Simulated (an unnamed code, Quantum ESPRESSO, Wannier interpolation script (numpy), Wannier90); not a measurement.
**Spin Hall response of LiHg**

Aim: the intrinsic spin Hall conductivity of LiHg and its change with filling.

Main program and level: unnamed code; PBE, plane waves, spinors with spin–orbit coupling; Wannier interpolation.

Most raw output is cut from this account.

The database entry behind the starting cell differs from later determinations by our own check (0.1 to 0.3 % short, probably kX units), so it need not match the best structure at ambient conditions.

## 1. The starting structure

It takes space group Pm-3m (No. 221, cubic). The conventional cell has a = 3.287 Å, b = 3.287 Å, c = 3.287 Å, α = 90.00°, β = 90.00°, γ = 90.00°. Nearest to Li lie 8 Hg at 2.85 Å. Nearest to Hg lie 8 Li at 2.85 Å. Farther neighbours are not listed.

As a file:

```cif
data_structure
_symmetry_space_group_name_H-M 'Pm-3m'
_symmetry_Int_Tables_number 221
_cell_length_a 3.2870
_cell_length_b 3.2870
_cell_length_c 3.2870
_cell_angle_alpha 90.000
_cell_angle_beta 90.000
_cell_angle_gamma 90.000
_cell_volume 35.51
loop_
_atom_site_label
_atom_site_type_symbol
_atom_site_symmetry_multiplicity
_atom_site_Wyckoff_symbol
_atom_site_fract_x
_atom_site_fract_y
_atom_site_fract_z
_atom_site_occupancy
Li1 Li 1 a 0.00000 0.00000 0.00000 1
Hg1 Hg 1 b 0.50000 0.50000 0.50000 1
```

The cell is taken from the Crystallography Open Database. 

## 2. SCF on spinors

Without spin–orbit coupling the spin Hall conductivity of a non-magnetic crystal vanishes, so the run uses two-component states. It also sets the energy scale for the windows of the Wannier step. A path through the zone is solved too, as a test for the model.

input.yaml

```yaml
crystal:
  lattice:
    - [3.287, 0.0, 0.0]
    - [0.0, 3.287, 0.0]
    - [0.0, 0.0, 3.287]
  atoms:
    - { symbol: Li, position: [0.0, 0.0, 0.0] }
    - { symbol: Hg, position: [0.5, 0.5, 0.5] }
kpoints:
  mp_grid: { grid: [6, 6, 6] }
  band_path:
    path:
      - [0.0, 0.0, 0.0]
      - [0.0, 0.5, 0.0]
      - [0.5, 0.5, 0.0]
      - [0.0, 0.0, 0.0]
      - [0.5, 0.5, 0.5]
      - [0.0, 0.5, 0.0]
    npoints: 15
scf:
  occupations: { method: fermi_dirac, width: 0.05 }
  n_extra_bands: 15
  max_iter: 120
hamiltonian:
  xc: pbe
magnetization:
  noncollinear: true
  spin_orbit: true
output:
  write_bands: true
  eigenvalues: true
checkpoint:
  write: ck
```

Started as:

```
$ dft run input.yaml --threads 2 --pin off --max-ram 6144MiB --backend cpu --events-out ev --progress --plain --runs-dir out
```

It took 5.8 s on 2 threads of Arm Neoverse V2, shared host; peak memory 0.37 GiB; 11 s of CPU time.

This step gave:

| Quantity | Value |
| --- | --- |
| Fermi energy | 11.31 eV |

The run, held to time reversal, converged; its Fermi energy lies at 11.31 eV on this program's zero.

## 3. Wannier functions

Hall sums need up to millions of k-points, far too many to solve directly. Wannier functions carry the Hamiltonian from a coarse mesh to any point. States in the frozen window are kept exactly on the mesh, and the wide outer window gives the s and p orbitals states to project on.

Trial orbitals: Li 2s, Li 2p, Hg 6s, Hg 6p and Hg 5d (26 spinor functions). The windows are counted from the Fermi energy of the run before: outer to 36.5 eV above it, frozen to 3.0 eV.

input.yaml, the sections that differ from step 2:

```yaml
kpoints:
  mp_grid: { grid: [6, 6, 6] }
checkpoint:
  read: ck
output:
  wannier:
    kmesh: [4, 4, 4]
    projections:
      - { species: Li, l: s, shell: 2 }
      - { species: Li, l: p, shell: 2 }
      - { species: Hg, l: s, shell: 6 }
      - { species: Hg, l: p, shell: 6 }
      - { species: Hg, l: d, shell: 5 }
    seedname: w
    disentanglement: { window: [2.61, 47.86], frozen_window: [2.61, 14.31] }
# crystal, scf, hamiltonian, magnetization: as in step 2
```

Elapsed: 11 s, on 2 threads; peak memory 0.49 GiB; 20 s of CPU time.

The run warns that some states missed the solver's threshold; the test on the path below shows whether that reached the model.

The run wrote the overlaps, projections and energies for the next step.

## 4. Sums over the zone

The spin Berry curvature peaks sharply where spin–orbit coupling splits states near the Fermi energy, so the sum is repeated on finer meshes, and a temperature smooths the occupation step.

A script picks the subspace from the projections, lowers the spread by a short descent, and takes spin and orbital operators from the orthonormalised projections. Pairs of states closer than 0.02 eV are damped in the spin and orbital sums (the key broadening serves the optics alone). Meshes are rounded to multiples of the Wannier mesh, and the results are averaged over the point group, which imposes its zeros and equalities. The tops of the windows are set anew from the energies on the Wannier mesh. 

berry.in

```
seed = w
model = projections
fermi_energy = 11.30609
temperature = 100
threads = 2
electrons = 13
meshes = 28 28 28  64 64 64  96 96 96
reduce_mesh = true
outer_window = 2.61 46.13
frozen_window = 2.61 14.31
subspace_iterations = 15
spread_steps = 150
start = atomic
broadening = 0.2
bands_file = bands.tsv
path = 0 0 0  0 0.5 0  0.5 0.5 0  0 0 0  0.5 0.5 0.5  0 0.5 0
check_window = 1.5
```

Started as:

```
$ python berry.py berry.in
```

The job ended after 38 s (2 threads; peak memory 0.23 GiB; 72 s of CPU time).

The model misses the run's bands near the Fermi energy by more than 50 meV r.m.s. or 400 meV, so its sums are not taken as properties.

This step gave:

- least singular value of the projections: 0.08698
- miss along the path near the Fermi energy, r.m.s.: 0.1104 eV
- miss along the path near the Fermi energy, largest: 0.2759 eV

## 5. Summary of results

```
Hall conductivities : none obtained
```

What this shows: No Hall value is taken from this chain: the model missed its limits, as told above.

[Logs and program files are shortened in this print: banners, set-up blocks, solver, clock and traceback lines can be left out without a mark of their own.]

[Logs are printed without paths, hosts, clocks, repeated set-up lines and the standing remarks that a program may print on its own settings, such as how far it seeks lower states.]

[Hosts, paths, dates, database ids (printed as entryN), source tags and the programs' standing remarks are cut or masked in the printed files.]

[Where a cell is said to come from a database of computed structures, the database is the Materials Project.]

[Lattice constants of own cells that a recipe calls measured were typed without a cited source.]

[This study's Quantum ESPRESSO runs used version 7.5.]
